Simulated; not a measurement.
# Charge state +3 of Ac_i (6-fold void) in AcCl3 (P6_3/m), part 2 of 2

One charge state (+3) of a self-interstitial in AcCl3 (P6_3/m), run in a cell of 48 host atoms with 1 Ac put in.

Plane-wave PAW DFT, PBEsol; relaxation and single points of a defect supercell at fixed charge in a uniform background.

So far: Starting point; Geometry, PBEsol.

### Step 3. Single point

Level of this step: plane-wave PAW DFT, PBEsol; single point of a charged defect supercell on the structure relaxed with PBEsol.

This run also reports how far each state near the gap is spread.

Input file qp3.point/input.yaml:

```yaml
crystal:
  checkpoint: "../qp3.relax.run"
  host: checkpoint
total_charge: 3
basis:
  ecutwfc: 420
  xc_grid: 2
hamiltonian:
  xc: pbesol
kpoints:
  mp_grid: { grid: [1, 1, 1], shift: [0.25, 0.25, 0.25] }
scf:
  occupations: { method: fixed }
  max_iter: 80
output:
  forces: true
  eigenvalues: true
  charged_corrections:
    epsilon: [3.43, 3.43, 3.72]
    static_epsilon: [7.27, 7.27, 9.66]
    defect_position: [0.0, 0.0, 0.25]
  eigenstates: { localisation: true }
  populations: true
checkpoint:
  read: "../qp3.relax.run"
  write: "../qp3.point.run"
  compress: false
  write_wavefunctions: false
  write_every: 100000
```

The run is started by

```bash
$ dft run input.yaml --threads 4 --pin off --max-ram 7536MiB --backend cpu --events-out ev --progress --plain --runs-dir out
```

Numbers of over 12 decimals in the logs are rounded to 6 here.

The program printed:

```text
[...]
crystal.checkpoint: the structure is that of <dir>, a `relax` run, at its step 9: its result, under pbesol at a charge of 3 e; 49 atoms read, 0 with a starting moment; crystal.structure_sha256 for this input is
Ac: projections on atomic orbitals take those of the free atom [Xe 4f14] 5d10 5f0 6s2 6p6 6d1 7s2, of charge +0.00 (hamiltonian.pseudopotentials.projection_atoms); [...]
[...]
Crystal: 49 atoms, lattice volume = 1350.985 Å³
Basis set: ecut = 420 eV, 26359 PW (Γ), exchange–correlation on 200×200×144 points (8 copies of the dense FFT grid, shifted against one another)
Bands: 314, of which v1, the nominal top of the filled ones, is band 261 counted from 1 (260 counted from 0)
Symmetry: 1 space group operations
[...]
k-points: 1
[...]
SCF iter   1: F=—  HF=-244496.072576 eV  |F-HF|=—  |Δ(HF+E_count)|=         —  Δρ=9.80e-7  dr2=1.73e-8  ethr=1.05e-11  ⟨swp⟩=3.0  Hψ=780  notcnv=0
[...]
SCF iter   2: F=-244496.072577 eV  HF=-244496.072577 eV  |F-HF|=2.92e-7  |Δ(HF+E_count)|=   3.09e-7  Δρ=6.34e-7  dr2=7.69e-9  ethr=3.32e-12  ⟨swp⟩=3.0  Hψ=630  notcnv=0
SCF 1 converged in 2 iterations: F = -244496.072577 eV  dr2 = 7.69e-9
[...]
SCF converged after 2 iterations
Free energy (F): -244496.072577 eV
[...]
Internal energy: -244496.072577 eV  (E = F + TS)
E sigma→0 (E₀):  -244496.072577 eV
Fermi energy:    5.381719 eV
[...]
--- Forces (eV/Å), atoms counted from 1 ---
  atom   1  Ac     0.00981870     0.00353416    -0.00551503
  atom   2  Ac    -0.00296804    -0.01009895    -0.00421802
  [... 6 atoms left out ...]
  atom   9  Cl    -0.00342690     0.00300777    -0.00441960
  [... 2 atoms left out ...]
  atom  12  Cl     0.00077835     0.00560849    -0.00121353
  atom  13  Cl    -0.00104830    -0.00005440    -0.00241405
  [... 2 atoms left out ...]
  atom  16  Cl     0.00371258     0.00454026    -0.00108123
  [... 2 atoms left out ...]
  atom  19  Cl     0.00259639    -0.00549187    -0.00258414
  [... 4 atoms left out ...]
  atom  24  Cl     0.00094216    -0.00263978    -0.00314556
  [... 8 atoms left out ...]
  atom  33  Cl    -0.00071459     0.00678569     0.00568818
  [... 6 atoms left out ...]
  atom  40  Cl     0.00402877    -0.00314819     0.00414888
  [... 2 atoms left out ...]
  atom  43  Cl    -0.00650833    -0.00354386     0.00566949
  [... 5 atoms left out ...]
  atom  49  Ac    -0.00052366    -0.00423265    -0.01455805
  max |Σ_I F_I| component: 7.13e-5 eV/Å
[...]
F Makov-Payne    = n/a  (the rows are of the electrons' constant alone; dft place-levels tells what screens the charge)
[...]
--- Band table (eV) ---
[...]
--- Löwdin populations: 49 sites ---
  site symbol       q [e]
     0     Ac     20.5175
     1     Ac     20.5172
  [... 6 atoms left out ...]
     8     Cl      7.1155
  [... 2 atoms left out ...]
    11     Cl      6.9819
    12     Cl      6.9822
  [... 2 atoms left out ...]
    15     Cl      7.1154
  [... 2 atoms left out ...]
    18     Cl      7.1154
  [... 4 atoms left out ...]
    23     Cl      6.9813
  [... 8 atoms left out ...]
    32     Cl      7.1150
  [... 6 atoms left out ...]
    39     Cl      7.1156
  [... 2 atoms left out ...]
    42     Cl      7.1146
  [... 5 atoms left out ...]
    48     Ac     20.4394
  spilling = 0.001572 (of n_electrons = 522.000000)
```

Elapsed: 18 s, on 4 threads of Arm Neoverse V2, shared host; peak memory 3.4 GiB; 70 s of CPU time.

From eigenstates.tsv, first k-point; energies on the run's zero. The participation number counts the atoms that a state is spread over, of 49; bands count from 0.

| spin | band | energy (eV) | occupation | participation | largest share on | share |
| --- | --- | --- | --- | --- | --- | --- |
| both | 255 | 5.241 | 2.00 | 29.6 | Cl32 | 0.06 |
| both | 256 | 5.248 | 2.00 | 28.3 | Cl21 | 0.08 |
| both | 257 | 5.255 | 2.00 | 29.7 | Cl10 | 0.06 |
| both | 258 | 5.300 | 2.00 | 25.0 | Cl18 | 0.09 |
| both | 259 | 5.354 | 2.00 | 31.2 | Cl22 | 0.05 |
| both | 260 | 5.382 | 2.00 | 28.3 | Cl20 | 0.06 |
| both | 261 | 10.267 | 0.00 | 12.4 | Ac49 | 0.25 |
| both | 262 | 10.537 | 0.00 | 24.6 | Ac49 | 0.14 |
| both | 263 | 10.574 | 0.00 | 21.8 | Ac49 | 0.15 |
| both | 264 | 10.759 | 0.00 | 23.0 | Ac49 | 0.16 |
| both | 265 | 10.783 | 0.00 | 14.4 | Ac49 | 0.23 |

Under PBEsol at one point at (¼, ¼, ¼), the highest filled state is spread over 28 of 49 atoms, and the lowest empty one, 4.88 eV above it, is spread over 12 of 49 atoms.

Valence electrons by atom (Löwdin), nearest atoms first, with the excess over far atoms of the same element, which can also hold differences between inequivalent host sites (the log counts sites from 0):

| atom | distance from the centre (Å) | electrons | excess |
| --- | --- | --- | --- |
| Ac49 | 1.09 | 20.439 | -0.060 |
| Cl19 | 2.58 | 7.115 | 0.053 |
| Cl16 | 2.58 | 7.115 | 0.053 |
| Cl9 | 2.58 | 7.115 | 0.053 |
| Cl12 | 3.08 | 6.982 | -0.080 |
| Cl13 | 3.08 | 6.982 | -0.080 |
| Cl24 | 3.09 | 6.981 | -0.081 |
| Cl43 | 3.94 | 7.115 | 0.052 |

From the caveats of place-levels on the PBEsol run of this state at one point at (¼, ¼, ¼), each cut to its opening words:

- charge +3: it parts from the run at its places by a charge that spreads by about 3.6 Å along one vector (2 Å or more is wide), by its potential at epsilon [3.43, 3.43, [...]
- charge +3: its alignment with the host at atomic sites is doubtful: the mean over the far sites moves by +0.1381 eV from their farther parts to their nearer, more than [...]
- charge +3: the far atoms show a dipole or second moment of the defect's charge, for which the correction takes or leaves out 0.082 eV: further moments aren't read, and [...]
- charge +3: its displacements don't fall off away from the defect: farther atoms stand 0.076 Å off the host's places

### Step 4. Results

| Quantity | Value |
| --- | --- |
| charge | +3 |
| total moment | none, the run has no spin polarisation |
| energy gained in the first finished relaxation of this state as set up | 1.89 eV, from the start as set up |
| largest displacement from the places given at the start | 1.09 Å |
| neighbours of Ac49 | Cl 2.88, Cl 2.88, Cl 2.88, Cl 3.13, Cl 3.14, Cl 3.14, Cl 3.15, Cl 3.15, Cl 3.15 Å |
| highest filled state at the first k-point | spread over 28 of 49 atoms |
| lowest empty state at the first k-point | 4.88 eV above it, spread over 12 of 49 atoms |

In words: At charge +3 the cell relaxes by 1.89 eV from its start (a figure that depends in part on that start) in its first finished relaxation; after the last one (PBEsol) atoms stand up to 1.09 Å from the places given at the start; at the first k-point the highest filled state is spread over 28 of 49 atoms and the lowest empty one lies 4.88 eV above it. place-levels (PBEsol) holds charge +3 at 0 μB, and puts (+3/+2) at 4.20 eV (no change of the lowest state) above the valence top, with a gap of 4.94 eV. The energy fell by 1.894 eV from the randomly displaced start; against the sites as typed, Ac49 ends farthest off, by 1.09 Å, once the mean shift is taken out. Ac49 ends 1.09 Å from where it was put, so the defect's name tells the start alone. Atoms in the farther half of the cell moved by 0.10 Å (median): the host may distort by itself, the coarse k-points may move its atoms, or the cell is too small for the defect's strain, so these moves and energies may not be those of an isolated defect. Against a neutral run at the same places, place-levels reads the difference in charge as wide (3.57 Å where it is widest against the cell, wide from 1.98 Å); the carrier so read can be that of either run. Keep in mind: one k-point off the zone centre stands for the whole zone; the images are only 9.0 Å apart; PBEsol makes the gap too small and tends to spread out bound carriers; spin–orbit coupling, which can matter with heavy atoms, is left out.

[Logs are printed without paths, hosts, clocks, repeated set-up lines and the standing remarks that a program may print on its own settings, such as how far it seeks lower states.]

[Hosts, paths, dates, database ids (printed as entryN), source tags and the programs' standing remarks are cut or masked in the printed files.]

[A defect's name tells the site on which it was built; relaxed atoms can leave that site.]

[For some hosts the program warned that the k-mesh of the response run may be too coarse for force constants and the static dielectric constant; such warnings are not shown here.]
